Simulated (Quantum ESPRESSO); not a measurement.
# GaAs (F-43m): zone-centre phonons, part 2 of 2

Aim: the zone-centre modes of GaAs (F-43m).

Quantum ESPRESSO 7.5; DFT LDA, scalar-relativistic, plane waves, GBRV ultrasoft pseudopotentials.

So far. Step 2 (A first look): A gap of 1.0 eV opens on this mesh, so the crystal is taken as an insulator; the start stands at -2.2 GPa. Step 4 (Ground state): The cell stands at -0.022 GPa, close enough for phonons. The relaxed cell has a = 5.610 Å (conventional setting).

## 5. Linear response at Γ

At q = 0 one unit cell holds all displacements; symmetry groups them into irreducible representations that are solved one by one. The response to a field gives ε∞ and the Born charges, which polar modes need.

The input, ph.in:

```
phonons
 &inputph
    prefix='x',
    outdir='./tmp',
    fildyn='g.dyn',
    tr2_ph=1.0d-18,
    epsil=.true.,
 /
0.000000000000 0.000000000000 0.000000000000
```

Run with:

```bash
$ OMP_NUM_THREADS=1 mpirun -n 4 ph.x -nk 4 -in ph.in > ph.out
```

The program printed:

```text
[banners, grids, parts of the stress and lines that vanish by symmetry left out]
[banner, memory and clock lines left out]
Program PHONON v.7.5

     ./tmp/x.save/

     IMPORTANT: XC functional enforced from input :
     Exchange-correlation= PZ
                           (   1   1   0   0   0   0   0)
     Any further DFT definition will be discarded
     Please, verify this is what you really want

     G-vector sticks info

     Reading collected, re-writing distributed wavefunctions in ./tmp/

     Number and degeneracy of irreps per q-point
       N         xq(1)         xq(2)         xq(3)   N irreps
       1   0.000000000   0.000000000   0.000000000       2
        3   3

     Calculation of q =    0.0000000   0.0000000   0.0000000

     phonons

     bravais-lattice index     =            2
     lattice parameter (alat)  =      10.6011  a.u.
     unit-cell volume          =     297.8493 (a.u.)^3
     number of atoms/cell      =            2
     number of atomic types    =            2
     kinetic-energy cut-off    =      50.0000  Ry
     charge density cut-off    =     400.0000  Ry
     convergence threshold     =      1.0E-18
     beta                      =       0.7000
     number of iterations used =            4
     Exchange-correlation= PZ
                           (   1   1   0   0   0   0   0)

     celldm(1)=   10.60113  celldm(2)=    0.00000  celldm(3)=    0.00000
     celldm(4)=    0.00000  celldm(5)=    0.00000  celldm(6)=    0.00000

     crystal axes: (cart. coord. in units of alat)
               a(1) = ( -0.5000  0.0000  0.5000 )
               a(2) = (  0.0000  0.5000  0.5000 )
               a(3) = ( -0.5000  0.5000  0.0000 )

     reciprocal axes: (cart. coord. in units 2 pi/alat)
               b(1) = ( -1.0000 -1.0000  1.0000 )
               b(2) = (  1.0000  1.0000  1.0000 )
               b(3) = ( -1.0000  1.0000 -1.0000 )

     Atoms inside the unit cell:

     Cartesian axes

     site n.  atom      mass           positions (alat units)
        1  Ga     69.7230   tau(    1) = (    0.00000    0.00000    0.00000  )
        2  As     74.9216   tau(    2) = (   -0.25000    0.25000    0.25000  )

     Computing dynamical matrix for
                    q = (   0.0000000   0.0000000   0.0000000 )

     25 Sym.Ops. (with q -> -q+G )

     G cutoff = 1138.6878  (  39957 G-vectors)     FFT grid: ( 48, 48, 48)
     G cutoff =  569.3439  (  14211 G-vectors)  smooth grid: ( 36, 36, 36)
     number of k points=    60
                       cart. coord. in units 2pi/alat
        k(    1) = (  -0.0625000   0.0625000   0.0625000), wk =   0.0078125
        k(    2) = (  -0.1875000   0.1875000  -0.0625000), wk =   0.0234375
        k(    3) = (  -0.3125000   0.3125000  -0.1875000), wk =   0.0234375
        [... further k-points left out ...]

     PseudoPot. # 1 for Ga read from file:
     ./pseudo/Ga.upf
     Pseudo is Ultrasoft + core correction, Zval = 19.0
     Using radial grid of  871 points,  6 beta functions with:
                l(1) =   0
                l(2) =   0
                l(3) =   1
                l(4) =   1
                l(5) =   2
                l(6) =   2
     Q(r) pseudized with  8 coefficients,  rinner =    1.250   1.250   1.250
                                                       1.250   1.250

     PseudoPot. # 2 for As read from file:
     ./pseudo/As.upf
     Pseudo is Ultrasoft + core correction, Zval =  5.0
     Using radial grid of  875 points,  6 beta functions with:
                l(1) =   0
                l(2) =   0
                l(3) =   1
                l(4) =   1
                l(5) =   2
                l(6) =   2
     Q(r) pseudized with  8 coefficients,  rinner =    1.300   1.300   1.300
                                                       1.300   1.300

     Mode symmetry, T_d (-43m)  point group:

     Electric field:
     Dielectric constant
     Born effective charges as d Force / d E

     Atomic displacements:
     There are    2 irreducible representations

     Representation     1      3 modes -  To be done

     Representation     2      3 modes -  To be done

     Alpha used in Ewald sum =   2.8000

     Electric Fields Calculation

      iter #   1   av.it.:   8.7
      thresh= 1.000E-02 alpha_mix =  0.700 |ddv_scf|^2 =  6.208E-08

      iter #   2   av.it.:  20.9
      thresh= 2.492E-05 alpha_mix =  0.700 |ddv_scf|^2 =  2.344E-09

      iter #   3   av.it.:  20.3
      thresh= 4.842E-06 alpha_mix =  0.700 |ddv_scf|^2 =  4.059E-11

      iter #   4   av.it.:  21.6
      thresh= 6.371E-07 alpha_mix =  0.700 |ddv_scf|^2 =  5.408E-13

      iter #   5   av.it.:  20.9
      thresh= 7.354E-08 alpha_mix =  0.700 |ddv_scf|^2 =  8.120E-16

      iter #   6   av.it.:  22.1
      thresh= 2.849E-09 alpha_mix =  0.700 |ddv_scf|^2 =  1.278E-17

      iter #   7   av.it.:  22.1
      thresh= 3.575E-10 alpha_mix =  0.700 |ddv_scf|^2 =  2.708E-19

     End of electric fields calculation

          Dielectric constant in cartesian axis

          (      14.007989432       0.000000000       0.000000000 )
          (       0.000000000      14.007989432       0.000000000 )
          (       0.000000000      -0.000000000      14.007989432 )

          Effective charges (d Force / dE) in cartesian axis without acoustic sum rule applied (asr)

           atom    1  Ga    Mean Z*:        2.06414
      Ex  (        2.06414        0.00000       -0.00000 )
      Ey  (        0.00000        2.06414       -0.00000 )
      Ez  (       -0.00000        0.00000        2.06414 )
           atom    2  As    Mean Z*:       -2.06765
      Ex  (       -2.06765        0.00000        0.00000 )
      Ey  (        0.00000       -2.06765       -0.00000 )
      Ez  (        0.00000       -0.00000       -2.06765 )

          Effective charges Sum: Mean:       -0.00351
             -0.00351        0.00000       -0.00000
              0.00000       -0.00351       -0.00000
             -0.00000       -0.00000       -0.00351

          Effective charges (d Force / dE) in cartesian axis with asr applied:
           atom    1  Ga    Mean Z*:        2.06590
      E*x (        2.06590       -0.00000       -0.00000 )
      E*y (        0.00000        2.06590       -0.00000 )
      E*z (       -0.00000        0.00000        2.06590 )
           atom    2  As    Mean Z*:       -2.06590
      E*x (       -2.06590        0.00000        0.00000 )
      E*y (       -0.00000       -2.06590        0.00000 )
      E*z (        0.00000       -0.00000       -2.06590 )

     Representation #   1 modes #   1   2   3

     Self-consistent Calculation

      iter #   1   av.it.:   7.7
      thresh= 1.000E-02 alpha_mix =  0.700 |ddv_scf|^2 =  2.623E-08

      iter #   2   av.it.:  21.4
      thresh= 1.619E-05 alpha_mix =  0.700 |ddv_scf|^2 =  1.357E-09

      iter #   3   av.it.:  20.8
      thresh= 3.684E-06 alpha_mix =  0.700 |ddv_scf|^2 =  4.250E-11

      iter #   4   av.it.:  20.7
      thresh= 6.519E-07 alpha_mix =  0.700 |ddv_scf|^2 =  5.100E-13

      iter #   5   av.it.:  22.1
      thresh= 7.141E-08 alpha_mix =  0.700 |ddv_scf|^2 =  3.239E-15

      iter #   6   av.it.:  22.0
      thresh= 5.691E-09 alpha_mix =  0.700 |ddv_scf|^2 =  1.118E-16

      iter #   7   av.it.:  21.9
      thresh= 1.057E-09 alpha_mix =  0.700 |ddv_scf|^2 =  5.597E-18

[...]
End of self-consistent calculation

     Convergence has been achieved

     Representation #   2 modes #   4   5   6

     Self-consistent Calculation

[...]
iter #   3   av.it.:  22.1
      thresh= 3.318E-05 alpha_mix =  0.700 |ddv_scf|^2 =  2.237E-09

      iter #   4   av.it.:  22.5
      thresh= 4.730E-06 alpha_mix =  0.700 |ddv_scf|^2 =  6.185E-12

      iter #   5   av.it.:  21.7
      thresh= 2.487E-07 alpha_mix =  0.700 |ddv_scf|^2 =  1.209E-13

      iter #   6   av.it.:  21.9
      thresh= 3.477E-08 alpha_mix =  0.700 |ddv_scf|^2 =  6.704E-15

      iter #   7   av.it.:  22.0
      thresh= 8.188E-09 alpha_mix =  0.700 |ddv_scf|^2 =  2.394E-16

      iter #   8   av.it.:  22.0
      thresh= 1.547E-09 alpha_mix =  0.700 |ddv_scf|^2 =  2.354E-18

      iter #   9   av.it.:  22.9
      thresh= 1.534E-10 alpha_mix =  0.700 |ddv_scf|^2 =  1.741E-20

     End of self-consistent calculation

     Convergence has been achieved

     Number of q in the star =    1
     List of q in the star:
          1   0.000000000   0.000000000   0.000000000

          Dielectric constant in cartesian axis

          (      14.007989432       0.000000000       0.000000000 )
          (       0.000000000      14.007989432       0.000000000 )
          (       0.000000000      -0.000000000      14.007989432 )

          Effective charges (d Force / dE) in cartesian axis without acoustic sum rule applied (asr)

           atom    1  Ga    Mean Z*:        2.06414
      Ex  (        2.06414        0.00000       -0.00000 )
      Ey  (        0.00000        2.06414       -0.00000 )
      Ez  (       -0.00000        0.00000        2.06414 )
           atom    2  As    Mean Z*:       -2.06765
      Ex  (       -2.06765        0.00000        0.00000 )
      Ey  (        0.00000       -2.06765       -0.00000 )
      Ez  (        0.00000       -0.00000       -2.06765 )

          Effective charges Sum: Mean:       -0.00351
             -0.00351        0.00000       -0.00000
              0.00000       -0.00351       -0.00000
             -0.00000       -0.00000       -0.00351

          Effective charges (d Force / dE) in cartesian axis with asr applied:
           atom    1  Ga    Mean Z*:        2.06590
      E*x (        2.06590       -0.00000       -0.00000 )
      E*y (        0.00000        2.06590       -0.00000 )
      E*z (       -0.00000        0.00000        2.06590 )
           atom    2  As    Mean Z*:       -2.06590
      E*x (       -2.06590        0.00000        0.00000 )
      E*y (       -0.00000       -2.06590        0.00000 )
      E*z (        0.00000       -0.00000       -2.06590 )

     Diagonalizing the dynamical matrix

     q = (    0.000000000   0.000000000   0.000000000 )

 **************************************************************************
     freq (    1) =      -0.213582 [THz] =      -7.124326 [cm-1]
     freq (    2) =      -0.213582 [THz] =      -7.124326 [cm-1]
     freq (    3) =      -0.213582 [THz] =      -7.124326 [cm-1]
     freq (    4) =       8.086063 [THz] =     269.722031 [cm-1]
     freq (    5) =       8.086063 [THz] =     269.722031 [cm-1]
     freq (    6) =       8.086063 [THz] =     269.722031 [cm-1]
 **************************************************************************

     Mode symmetry, T_d (-43m)  point group:

     freq (   1-   3) =         -7.1  [cm-1]   --> T_2  G_15 P_4   I+R
     freq (   4-   6) =        269.7  [cm-1]   --> T_2  G_15 P_4   I+R
```

The job ended after 4.8 min (4 MPI ranks of Arm Neoverse V2, shared host; 19 min of CPU time).

Numbers from this step:

- miss of the charge sum rule: 0.003510 e
- largest acoustic frequency at the zone centre before the sum rule: -7.12 cm⁻¹
- highest optical zone-centre mode (no LO-TO term): 269.7 cm⁻¹
- lowest optical zone-centre mode: 269.7 cm⁻¹
- mean high-frequency dielectric constant: 14.01
- largest Born charge in size (third of the trace): 2.068 e

Born charge (rows field, columns displacement), before the sum rule (e), principal values of the symmetric part by kind of site:

```
atom  atoms with these values    low  middle   high   mean
 Ga1                        1   2.06    2.06   2.06   2.06
 As2                        1  -2.07   -2.07  -2.07  -2.07
```

In full for As2:

```
-2.07  0.00  0.00
 0.00 -2.07  0.00
 0.00  0.00 -2.07
```

High-frequency dielectric tensor:

```
14.01  0.00  0.00
 0.00 14.01  0.00
 0.00  0.00 14.01
```

The acoustic modes at Γ come out as far as 7.1 cm⁻¹ from zero, where they should vanish, a small numerical error; the Born charges miss their sum rule by 0.0035 e, which is good.

## 6. Zone-centre analysis

A rigid shift of the crystal must cost nothing, but grids and finite bases break this; the acoustic sum rule is imposed before the matrix is diagonalised again. With Born charges the intensities follow, and the static dielectric tensor.

The input, dynmat.in:

```
 &input
    fildyn='g.dyn',
    asr='simple',
    fileig='dynmat.eig',
    lperm=.true.,
 /
```

Run with:

```bash
$ dynmat.x -in dynmat.in > dynmat.out
```

The program printed:

```text
[banner, memory and clock lines left out]
Program DYNMAT v.7.5

     Reading Dynamical Matrix from file g.dyn
     ...Force constants read
     ...epsilon and Z* read
     A direction for q was not specified:TO-LO splitting will be absent

     Polarizability (A^3 units)
     multiply by 0.187406 for Clausius-Mossotti correction
        45.687809    0.000000    0.000000
         0.000000   45.687809   -0.000000
         0.000000    0.000000   45.687809

     IR activities are in (D/A)^2/amu units

# mode   [cm-1]    [THz]      IR
    1     -0.00   -0.0000    0.0000
    2     -0.00   -0.0000    0.0000
    3      0.00    0.0000    0.0000
    4    269.82    8.0889    2.7265
    5    269.82    8.0889    2.7265
    6    269.82    8.0889    2.7265

Electronic dielectric permittivity tensor (relative, adimensional)
        14.007989    0.000000    0.000000
         0.000000   14.007989   -0.000000
         0.000000    0.000000   14.007989

 ... with zone-center polar mode contributions
        15.817732   -0.000000   -0.000000
        -0.000000   15.817732   -0.000000
        -0.000000   -0.000000   15.817732
```

Elapsed: 0.47 s, on 1 thread.

Read from the output:

```yaml
highest_optical_zone_centre_mode_no_lo_to_term: 269.8 cm⁻¹
lowest_optical_zone_centre_mode: 269.8 cm⁻¹
mean_static_dielectric_constant: 15.82
```

Unit eigenvectors of the mass-weighted matrix after the sum rule; no LO-TO term. The modes at Γ (shares of kinetic energy by element, %):

```
mode  frequency (cm⁻¹)  symmetry  Ga %  As %
   1               0.0  acoustic    48    52
   2               0.0  acoustic    48    52
   3               0.0  acoustic    48    52
   4             269.8        T2    52    48
   5             269.8        T2    52    48
   6             269.8        T2    52    48
```

Displacements in mode 4 (269.8 cm⁻¹), the largest set to 1:
```
Ga1  0.00  0.00  1.00
As2  0.00  0.00 -0.93
```

Degenerate modes summed, no LO-TO term. Infrared lines, with heights relative to the strongest:

```
position (cm⁻¹)  lines merged  label  IR intensity, relative
            270             3     T2                     100
```

Static dielectric tensor (ions relaxed, fixed cell):

```
15.82  0.00  0.00
 0.00 15.82  0.00
 0.00  0.00 15.82
```

The rule moves no optical mode by more than 0.2 cm⁻¹.

## 7. The LO-TO splitting (1 0 0)

A longitudinal polar mode sets up a macroscopic field that stiffens it; the term hangs on the direction from which q goes to zero.

The input, dynmat.in:

```
 &input
    fildyn='g.dyn',
    asr='simple',
    fileig='dynmat.eig',
    q(1)=1.0,
    q(2)=0.0,
    q(3)=0.0,
 /
```

Run with:

```bash
$ dynmat.x -in dynmat.in > dynmat.out
```

The program printed:

```text
[banner, memory and clock lines left out]
Program DYNMAT v.7.5

     Reading Dynamical Matrix from file g.dyn
     ...Force constants read
     ...epsilon and Z* read

     Polarizability (A^3 units)
     multiply by 0.187406 for Clausius-Mossotti correction
        45.687809    0.000000    0.000000
         0.000000   45.687809   -0.000000
         0.000000    0.000000   45.687809

     IR activities are in (D/A)^2/amu units

# mode   [cm-1]    [THz]      IR
    1     -0.00   -0.0000    0.0000
    2     -0.00   -0.0000    0.0000
    3      0.00    0.0000    0.0000
    4    269.82    8.0889    2.7265
    5    269.82    8.0889    2.7265
    6    286.72    8.5956    2.7265
```

Run time: 0.47 s. Hardware: 1 thread.

This step gave:

- highest mode moved by the LO-TO term: 286.7 cm⁻¹

Zone-centre frequencies as printed; negative means imaginary. Modes:

```
mode  frequency (cm⁻¹)
   1                 0
   2                 0
   3                 0
   4             269.8
   5             269.8
   6             286.7
```

The field moves one mode, from 270 to 287 cm⁻¹; the others stay.

## 8. Summary of results

```json
{"space group after relaxation": "F-43m", "volume per atom": "22.1 Å³", "gap on the k-mesh": "1.01 eV", "highest optical zone-centre mode (no LO-TO term)": "269.8 cm⁻¹", "highest mode moved by the LO-TO term": "286.7 cm⁻¹", "mean high-frequency dielectric constant": "14.0", "largest Born charge in size (third of the trace)": "2.07 e", "mean static dielectric constant": "15.8", "imaginary optical modes at the zone centre (no q mesh in this session)": "none"}
```

In words: At the LDA level the optical modes of GaAs (F-43m) at the zone centre (no LO-TO term) lie at 270 cm⁻¹. Along the directions run, the highest mode that the macroscopic field moves lies at 287 cm⁻¹. Lattice motion raises the mean dielectric constant from 14.01 to 15.82. The Born charge of Ga is 2.064 e against a formal charge of +3: moving the atom carries less polarisation than a rigid ion would, as is usual in tetrahedral, largely covalent crystals. The Lyddane-Sachs-Teller relation holds: (ωLO/ωTO)² is 1.13 and ε₀/ε∞ is 1.13. These are harmonic frequencies at zero temperature: anharmonic shifts and linewidths and thermal expansion are left out.

[Host names and launcher messages were left out of these logs when they were recorded.]

[Logs are printed without paths, hosts, clocks, repeated set-up lines and the standing remarks that a program may print on its own settings, such as how far it seeks lower states.]

[Hosts, paths, dates, database ids (printed as entryN), source tags and the programs' standing remarks are cut or masked in the printed files.]
